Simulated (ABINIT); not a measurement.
# CaF2 (Fluorite): changed settings of a GW run in ABINIT, part 2 of 2

What do changed inputs do to GW on CaF2 (Fluorite)?

ABINIT 10.8.3; PBE and many-body steps on it, plane waves. Known limits of the many-body steps: not at the basis limit; coarse k mesh.

So far. Step 5 (Broadening of the poles): Against G0W0 in ABINIT (4×4×4 mesh, 87 bands, screening to 163.3 eV, Godby-Needs plasmon pole), the gap moves by +0.000 eV. Step 6 (No symmetry in the self-energy): Against G0W0 in ABINIT (4×4×4 mesh, 87 bands, screening to 163.3 eV, Godby-Needs plasmon pole), the gap moves by +0.000 eV.

## (7) Exchange cutoff

Level of this step: G0W0 on PBE, plane waves, norm-conserving pseudopotentials (ABINIT).

The input, run.abi:

```
acell 3*1.0 Angstrom
rprim 
  0.000000000000 2.731000000000 2.731000000000
  2.731000000000 0.000000000000 2.731000000000
  2.731000000000 2.731000000000 -0.000000000000
ntypat 2
znucl 20 9
natom 3
typat 1 2 2
xred 
  0.000000000000 0.000000000000 0.000000000000
  0.250000000000 0.250000000000 0.250000000000
  0.750000000000 0.750000000000 0.750000000000
pp_dirpath "pseudos"
pseudos "Ca.upf, F.upf"
ecut 36
ngkpt 4 4 4
nshiftk 1
shiftk 0 0 0
kptopt 1
chksymbreak 0
istwfk *1
occopt 1
irdwfk 1
optdriver 4
nband 87
gwcalctyp 0
ecutsigx 72
symsigma 1
nkptgw 2
kptgw 
  0.5000000000 0.5000000000 0.0000000000
  0.0000000000 0.0000000000 0.0000000000
bdgw 
  10 14
  10 15
ecuteps 6
irdscr 1
ppmodel 1
indata_prefix "in"
outdata_prefix "out"
tmpdata_prefix "tmp"
```

Run with:

```console
> OMP_NUM_THREADS=1 mpirun -n 4 abinit run.abi > log
```

Output:

```text
.Version 10.8.3 of ABINIT. v10.8.2 released Aug 2026.

 Symmetries : space group Fm -3 m (#225); Bravais cF (face-center cubic)
[... echo of the input left out ...]
== DATASET  1 ==================================================================
-   mpi_nproc: 4, omp_nthreads: 1 (-1 if OMP is not activated)

--- !DatasetInfo
iteration_state: {dtset: 1, }
dimensions: {natom: 3, nkpt: 8, mband: 87, nsppol: 1, nspinor: 1, nspden: 1, mpw: 2874, }
cutoff_energies: {ecut:  36.0, pawecutdg:  -1.0, }
electrons: {nelect:   2.40000000E+01, charge:   0.00000000E+00, occopt:   1.00000000E+00, tsmear:   1.00000000E-02, }

 SIGMA: Calculation of the GW corrections

 Based on a program developped by R.W. Godby, V. Olevano, G. Onida, and L. Reining.
 Incorporated in ABINIT by V. Olevano, G.-M. Rignanese, and M. Torrent.
.Using double precision arithmetic ; gwpc =  8

[... cell and pseudopotentials left out ...]
--------------------------------------------------------------------------------

 ==== K-mesh for the wavefunctions ====
 Number of points in the irreducible wedge :     8
[... list of points left out ...]
 Together with 48 symmetry operations and time-reversal symmetry
 yields    64 points in the full Brillouin Zone.

 ==== Q-mesh for screening function ====
 Number of points in the irreducible wedge :     8
[... list of points left out ...]
 Together with 48 symmetry operations and time-reversal symmetry
 yields    64 points in the full Brillouin Zone.

 vcoul_init : cutoff-mode = AUXILIARY_FUNCTION
 q-points for optical limit:   1
     1)      0.000010    0.000020    0.000030
 setmesh: FFT mesh size selected  =    48x   48x   48
          total number of points  =       110592

 Number of electrons calculated from density =   24.0000; Expected =   24.0000
[...]
number of omega for Sigma on real axis              0
 max omega for Sigma on real axis  [eV]           0.00
 zcut for avoiding poles [eV]                     0.10

 EPSILON^-1 parameters (SCR file):
 dimension of the eps^-1 matrix on file            181
 dimension of the eps^-1 matrix used               181
 number of plane-waves for wavefunctions          2741
 number of bands                                    87
 number of q-points in IBZ                           8
 number of frequencies                               2
 number of real frequencies                          1
 number of imag frequencies                          1

 matrix elements of self-energy operator (all in [eV])

 Perturbative Calculation

--- !SelfEnergy_ee
iteration_state: {dtset: 1, }
kpoint     : [   0.500,    0.500,    0.000, ]
spin       : 1
KS_gap     :    8.145
QP_gap     :   12.520
Delta_QP_KS:    4.375
data: !SigmaeeData |
     Band     E0 <VxcDFT>   SigX SigC(E0)      Z dSigC/dE  Sig(E)    E-E0       E
       10   0.851 -22.573 -30.066   5.070   0.818  -0.223 -24.555  -1.982  -1.131
       11   0.851 -22.573 -30.066   5.070   0.818  -0.223 -24.555  -1.982  -1.131
       12   1.210 -23.182 -30.702   5.160   0.817  -0.224 -25.110  -1.928  -0.719
[...]
--- !SelfEnergy_ee
iteration_state: {dtset: 1, }
kpoint     : [   0.000,    0.000,    0.000, ]
spin       : 1
KS_gap     :    7.585
QP_gap     :   10.570
Delta_QP_KS:    2.985
data: !SigmaeeData |
     Band     E0 <VxcDFT>   SigX SigC(E0)      Z dSigC/dE  Sig(E)    E-E0       E
[...]
14  10.399 -14.763  -7.258  -3.753   0.876  -0.142 -11.477   3.286  13.686
       15  10.399 -14.763  -7.258  -3.753   0.876  -0.142 -11.477   3.286  13.686

== END DATASET(S) ==============================================================
================================================================================

 -outvars: echo values of variables after computation  --------
           etotal      0.0000000000E+00
            nband          87
             nkpt           8
          spgroup         225
 [... the other variables as echoed above ...]

 Calculation completed.
```

The job ended after 7.7 s (4 MPI ranks of Arm Neoverse V1, shared host; peak memory 0.97 GiB; 30 s of CPU time).

Numbers from this step:

- G0W0 gap on the points computed: 10.25 eV
- starting gap on the mesh: 7.332 eV
- k of the valence top: 0.5, 0.5, 0
- k of the conduction bottom: 0, 0, 0
- Z at the valence top: 0.817
- Z at the conduction bottom: 0.891
- least direct G0W0 gap on the computed points: 10.57 eV

## (8) Smaller part of the screening matrix

Edit run.abi of step 7 so:

```diff
@@ -27,3 +27,3 @@
 gwcalctyp 0
-ecutsigx 72
+ecutsigx 36
 symsigma 1
@@ -36,3 +36,3 @@
   10 15
-ecuteps 6
+ecuteps 3
 irdscr 1
```

Output:

```text
.Version 10.8.3 of ABINIT. v10.8.2 released Aug 2026.

 Symmetries : space group Fm -3 m (#225); Bravais cF (face-center cubic)
[... echo of the input left out ...]
== DATASET  1 ==================================================================
-   mpi_nproc: 4, omp_nthreads: 1 (-1 if OMP is not activated)

--- !DatasetInfo
iteration_state: {dtset: 1, }
dimensions: {natom: 3, nkpt: 8, mband: 87, nsppol: 1, nspinor: 1, nspden: 1, mpw: 2874, }
cutoff_energies: {ecut:  36.0, pawecutdg:  -1.0, }
electrons: {nelect:   2.40000000E+01, charge:   0.00000000E+00, occopt:   1.00000000E+00, tsmear:   1.00000000E-02, }

 SIGMA: Calculation of the GW corrections

 Based on a program developped by R.W. Godby, V. Olevano, G. Onida, and L. Reining.
 Incorporated in ABINIT by V. Olevano, G.-M. Rignanese, and M. Torrent.
.Using double precision arithmetic ; gwpc =  8

[... cell and pseudopotentials left out ...]
--------------------------------------------------------------------------------

 ==== K-mesh for the wavefunctions ====
 Number of points in the irreducible wedge :     8
[... list of points left out ...]
 Together with 48 symmetry operations and time-reversal symmetry
 yields    64 points in the full Brillouin Zone.

 ==== Q-mesh for screening function ====
 Number of points in the irreducible wedge :     8
[... list of points left out ...]
 Together with 48 symmetry operations and time-reversal symmetry
 yields    64 points in the full Brillouin Zone.

 vcoul_init : cutoff-mode = AUXILIARY_FUNCTION
 q-points for optical limit:   1
     1)      0.000010    0.000020    0.000030
 setmesh: FFT mesh size selected  =    40x   40x   40
          total number of points  =        64000

 Number of electrons calculated from density =   24.0000; Expected =   24.0000
[...]
number of omega for Sigma on real axis              0
 max omega for Sigma on real axis  [eV]           0.00
 zcut for avoiding poles [eV]                     0.10

 EPSILON^-1 parameters (SCR file):
 dimension of the eps^-1 matrix on file            181
 dimension of the eps^-1 matrix used                65
 number of plane-waves for wavefunctions          2741
 number of bands                                    87
 number of q-points in IBZ                           8
 number of frequencies                               2
 number of real frequencies                          1
 number of imag frequencies                          1

 matrix elements of self-energy operator (all in [eV])

 Perturbative Calculation

--- !SelfEnergy_ee
iteration_state: {dtset: 1, }
kpoint     : [   0.500,    0.500,    0.000, ]
spin       : 1
KS_gap     :    8.145
QP_gap     :   12.847
Delta_QP_KS:    4.702
data: !SigmaeeData |
     Band     E0 <VxcDFT>   SigX SigC(E0)      Z dSigC/dE  Sig(E)    E-E0       E
       10   0.851 -22.573 -30.056   4.629   0.833  -0.200 -24.951  -2.378  -1.527
       11   0.851 -22.573 -30.056   4.629   0.833  -0.200 -24.951  -2.378  -1.527
       12   1.210 -23.182 -30.691   4.705   0.833  -0.200 -25.519  -2.337  -1.127
[...]
--- !SelfEnergy_ee
iteration_state: {dtset: 1, }
kpoint     : [   0.000,    0.000,    0.000, ]
spin       : 1
KS_gap     :    7.585
QP_gap     :   10.837
Delta_QP_KS:    3.253
data: !SigmaeeData |
     Band     E0 <VxcDFT>   SigX SigC(E0)      Z dSigC/dE  Sig(E)    E-E0       E
[...]
14  10.399 -14.763  -7.258  -3.828   0.879  -0.137 -11.530   3.233  13.633
       15  10.399 -14.763  -7.258  -3.828   0.879  -0.137 -11.530   3.233  13.633

== END DATASET(S) ==============================================================
================================================================================

 -outvars: echo values of variables after computation  --------
           etotal      0.0000000000E+00
            nband          87
             nkpt           8
          spgroup         225
 [... the other variables as echoed above ...]

 Calculation completed.
```

Elapsed: 3.5 s, on 4 MPI ranks; peak memory 0.56 GiB; 14 s of CPU time.

This step gave:

```
G0W0 gap on the points computed              : 10.53 eV
starting gap on the mesh                     : 7.332 eV
k of the valence top                         : 0.5, 0.5, 0
k of the conduction bottom                   : 0, 0, 0
Z at the valence top                         : 0.833
Z at the conduction bottom                   : 0.894
least direct G0W0 gap on the computed points : 10.84 eV
```

## (9) Contour deformation on a plasmon-pole file

Edit run.abi of step 8 so:

```diff
@@ -26,3 +26,3 @@
 nband 87
-gwcalctyp 0
+gwcalctyp 2
 ecutsigx 36
@@ -36,5 +36,4 @@
   10 15
-ecuteps 3
+ecuteps 6
 irdscr 1
-ppmodel 1
 indata_prefix "in"
```

Output:

```text
.Version 10.8.3 of ABINIT. v10.8.2 released Aug 2026.

 Symmetries : space group Fm -3 m (#225); Bravais cF (face-center cubic)
================================================================================
 Values of the parameters that define the memory need of the present run
     intxc =       0    ionmov =       0      iscf =       7    lmnmax =       6
     lnmax =       6     mgfft =      40  mpssoang =       3    mqgrid =    3001
     natom =       3  nloc_mem =       1    nspden =       1   nspinor =       1
    nsppol =       1      nsym =      48    n1xccc =    2501    ntypat =       2
    occopt =       1   xclevel =       2
-    mband =          87        mffmem =           1         mkmem =           2
       mpw =        2874          nfft =       64000          nkpt =           8
================================================================================
  Rough estimation (10% accuracy) of disk space for files :
================================================================================

--------------------------------------------------------------------------------
------------- Echo of variables that govern the present computation ------------
--------------------------------------------------------------------------------
 -outvars: echo values of preprocessed input variables --------
            acell      1.8897261259E+00  1.8897261259E+00  1.8897261259E+00 Bohr

             bdgw          10      14      10      15
      chksymbreak           0
             ecut      3.60000000E+01 Hartree
          ecuteps      6.00000000E+00 Hartree
         ecutsigx      3.60000000E+01 Hartree
          ecutwfn      3.60000000E+01 Hartree
-          fftalg         312
        gwcalctyp           2
           irdscr           1
[...]
setmesh: FFT mesh size selected  =    40x   40x   40
          total number of points  =        64000

 Number of electrons calculated from density =   24.0000; Expected =   24.0000
 average of density, n =  0.087301
 r_s =    1.3984
 omega_plasma =   28.5013 [eV]

 === KS Band Gaps ===
  >>>> For spin  1
   Minimum direct gap =   7.5850 [eV], located at k-point      :   0.0000  0.0000  0.0000
   Fundamental gap    =   7.3322 [eV], Top of valence bands at :   0.5000  0.5000  0.0000
                                       Bottom of conduction at :   0.0000  0.0000  0.0000
 SIGMA fundamental parameters:
 CONTOUR DEFORMATION
 number of plane-waves for SigmaX                 2741
 number of plane-waves for SigmaC and W            181
 number of plane-waves for wavefunctions          2741
 number of bands                                    87
 number of independent spin polarizations            1
 number of spinorial components                      1
 number of k-points in IBZ                           8
 number of q-points in IBZ                           8
 number of symmetry operations                      48
 number of k-points in BZ                           64
 number of q-points in BZ                           64
 number of frequencies for dSigma/dE                 9
 frequency step for dSigma/dE [eV]                0.25
 number of omega for Sigma on real axis              0
 max omega for Sigma on real axis  [eV]           0.00
 zcut for avoiding poles [eV]                     0.10

 EPSILON^-1 parameters (SCR file):
 dimension of the eps^-1 matrix on file            181
 dimension of the eps^-1 matrix used               181
 number of plane-waves for wavefunctions          2741
 number of bands                                    87
 number of q-points in IBZ                           8
 number of frequencies                               2
 number of real frequencies                          1
 number of imag frequencies                          1

 matrix elements of self-energy operator (all in [eV])

 Perturbative Calculation

--- !ERROR
message: |
    Fatal error

--- !ERROR
message: |
    Fatal error

--- from the log ---
Fatal error
```

Elapsed: 2.7 s, on 4 MPI ranks; peak memory 0.16 GiB.

The run stopped with an error after 2.7 s.

The fault put into this input: contour deformation on a plasmon-pole file.

## (10) Exchange cutoff of one hartree

Edit run.abi of step 9 so:

```diff
@@ -26,4 +26,4 @@
 nband 87
-gwcalctyp 2
-ecutsigx 36
+gwcalctyp 0
+ecutsigx 1
 symsigma 1
@@ -38,2 +38,3 @@
 irdscr 1
+ppmodel 1
 indata_prefix "in"
```

Output:

```text
.Version 10.8.3 of ABINIT. v10.8.2 released Aug 2026.

 Symmetries : space group Fm -3 m (#225); Bravais cF (face-center cubic)
[... echo of the input left out ...]
== DATASET  1 ==================================================================
-   mpi_nproc: 4, omp_nthreads: 1 (-1 if OMP is not activated)

--- !DatasetInfo
iteration_state: {dtset: 1, }
dimensions: {natom: 3, nkpt: 8, mband: 87, nsppol: 1, nspinor: 1, nspden: 1, mpw: 2874, }
cutoff_energies: {ecut:  36.0, pawecutdg:  -1.0, }
electrons: {nelect:   2.40000000E+01, charge:   0.00000000E+00, occopt:   1.00000000E+00, tsmear:   1.00000000E-02, }

 SIGMA: Calculation of the GW corrections

 Based on a program developped by R.W. Godby, V. Olevano, G. Onida, and L. Reining.
 Incorporated in ABINIT by V. Olevano, G.-M. Rignanese, and M. Torrent.
.Using double precision arithmetic ; gwpc =  8

[... cell and pseudopotentials left out ...]
--------------------------------------------------------------------------------

 ==== K-mesh for the wavefunctions ====
 Number of points in the irreducible wedge :     8
[... list of points left out ...]
 Together with 48 symmetry operations and time-reversal symmetry
 yields    64 points in the full Brillouin Zone.

 ==== Q-mesh for screening function ====
 Number of points in the irreducible wedge :     8
[... list of points left out ...]
 Together with 48 symmetry operations and time-reversal symmetry
 yields    64 points in the full Brillouin Zone.

 vcoul_init : cutoff-mode = AUXILIARY_FUNCTION
 q-points for optical limit:   1
     1)      0.000010    0.000020    0.000030
 setmesh: FFT mesh size selected  =    24x   24x   24
          total number of points  =        13824

 Number of electrons calculated from density =   24.0000; Expected =   24.0000
[...]
number of omega for Sigma on real axis              0
 max omega for Sigma on real axis  [eV]           0.00
 zcut for avoiding poles [eV]                     0.10

 EPSILON^-1 parameters (SCR file):
 dimension of the eps^-1 matrix on file            181
 dimension of the eps^-1 matrix used                15
 number of plane-waves for wavefunctions          2741
 number of bands                                    87
 number of q-points in IBZ                           8
 number of frequencies                               2
 number of real frequencies                          1
 number of imag frequencies                          1

 matrix elements of self-energy operator (all in [eV])

 Perturbative Calculation

--- !SelfEnergy_ee
iteration_state: {dtset: 1, }
kpoint     : [   0.500,    0.500,    0.000, ]
spin       : 1
KS_gap     :    8.145
QP_gap     :    7.908
Delta_QP_KS:   -0.236
data: !SigmaeeData |
     Band     E0 <VxcDFT>   SigX SigC(E0)      Z dSigC/dE  Sig(E)    E-E0       E
       10   0.851 -22.573 -18.932   3.422   0.874  -0.144 -16.396   6.176   7.027
       11   0.851 -22.573 -18.932   3.422   0.874  -0.144 -16.396   6.176   7.027
       12   1.210 -23.182 -19.084   3.445   0.876  -0.142 -16.576   6.606   7.816
[...]
--- !SelfEnergy_ee
iteration_state: {dtset: 1, }
kpoint     : [   0.000,    0.000,    0.000, ]
spin       : 1
KS_gap     :    7.585
QP_gap     :    4.988
Delta_QP_KS:   -2.597
data: !SigmaeeData |
     Band     E0 <VxcDFT>   SigX SigC(E0)      Z dSigC/dE  Sig(E)    E-E0       E
[...]
14  10.399 -14.763  -2.622  -3.597   0.887  -0.128  -7.187   7.576  17.976
       15  10.399 -14.763  -2.622  -3.597   0.887  -0.128  -7.187   7.576  17.976

== END DATASET(S) ==============================================================
================================================================================

 -outvars: echo values of variables after computation  --------
           etotal      0.0000000000E+00
            nband          87
             nkpt           8
          spgroup         225
 [... the other variables as echoed above ...]

 Calculation completed.
```

Wall time 2.9 s (4 MPI ranks); peak memory 0.13 GiB; 11 s of CPU time.

The run ended normally, though the input holds a fault or crude settings.

The fault put into this input: exchange cutoff of one hartree. It printed a gap of 4.40 eV, an artefact of the input.

## (11) Side by side

Times are wall times on 4 MPI ranks of Arm Neoverse V1, shared host, good to a factor of about two. A run's time includes the screening step that it read.

| run | mesh | bands | screening cutoff (eV) | DFT gap (eV) | gap on the mesh (eV) | direct (eV) | ε∞ used | time |
| --- | --- | --- | --- | --- | --- | --- | --- | --- |
| base | 4×4×4 | 87 | 163.3 | 7.332 | 10.237 | 10.561 | 2.18 | 27 s |
| scissors in G | 4×4×4 | 87 | 163.3 | 7.332 | 10.277 | 10.602 | 2.18 | 26 s |
| broadening of the poles | 4×4×4 | 87 | 163.3 | 7.332 | 10.237 | 10.561 | 2.18 | 27 s |
| no symmetry in the self-energy | 4×4×4 | 87 | 163.3 | 7.332 | 10.237 | 10.561 | 2.18 | 51 s |
| exchange cutoff | 4×4×4 | 87 | 163.3 | 7.332 | 10.246 | 10.570 | 2.18 | 27 s |
| smaller part of the screening matrix | 4×4×4 | 87 | 81.6 | 7.332 | 10.527 | 10.837 | 2.18 | 23 s |

## (12) Outcome

| Property | Result |
| --- | --- |
| base | 10.237 eV |
| scissors in G | 10.277 eV |
| broadening of the poles | 10.237 eV |
| no symmetry in the self-energy | 10.237 eV |
| exchange cutoff | 10.246 eV |
| smaller part of the screening matrix | 10.527 eV |
| known limits | not at the basis limit; coarse k mesh |

What this shows: Scissors in G: +0.040 eV against base (keys changed: mbpt_sciss). Broadening of the poles: no change against base (keys changed: zcut). No symmetry in the self-energy: no change against base (keys changed: symsigma). Exchange cutoff: +0.009 eV against base (keys changed: ecutsigx). Smaller part of the screening matrix: +0.290 eV against base (keys changed: ecuteps). Bands and cutoff are finite, so the gap is not at the basis limit. The miss can reach some tenths of an eV and take either sign; the mesh is an error of its own. In the G0W0 runs levels were corrected at 2 k points alone, so a gap called «on the mesh» is the least over those, and an edge elsewhere would be missed. The 4×4×4 mesh is coarse for this cell, which bears on the long-range parts of exchange and screening.

[Paths, hosts, dates, memory and timing lines, banners, echoed tables and standing remarks are left out of the program output.]

[Logs are printed without paths, hosts, clocks, repeated set-up lines and the standing remarks that a program may print on its own settings, such as how far it seeks lower states.]

[Runs of the session that timed out or met a known fault of the program may be left out.]

[Hosts, paths, dates, database ids (printed as entryN), source tags and the programs' standing remarks are cut or masked in the printed files.]

[G0W0 gaps are taken among the corrected bands and points alone; a level outside them can change the order at an edge.]

[Where the unnamed code stands beside ABINIT at settings called matched, ABINIT's density can come from a denser mesh and the files from another edition; pairs whose starting gaps differed by over 0.03 eV were left out, so agreement reads better than it is.]
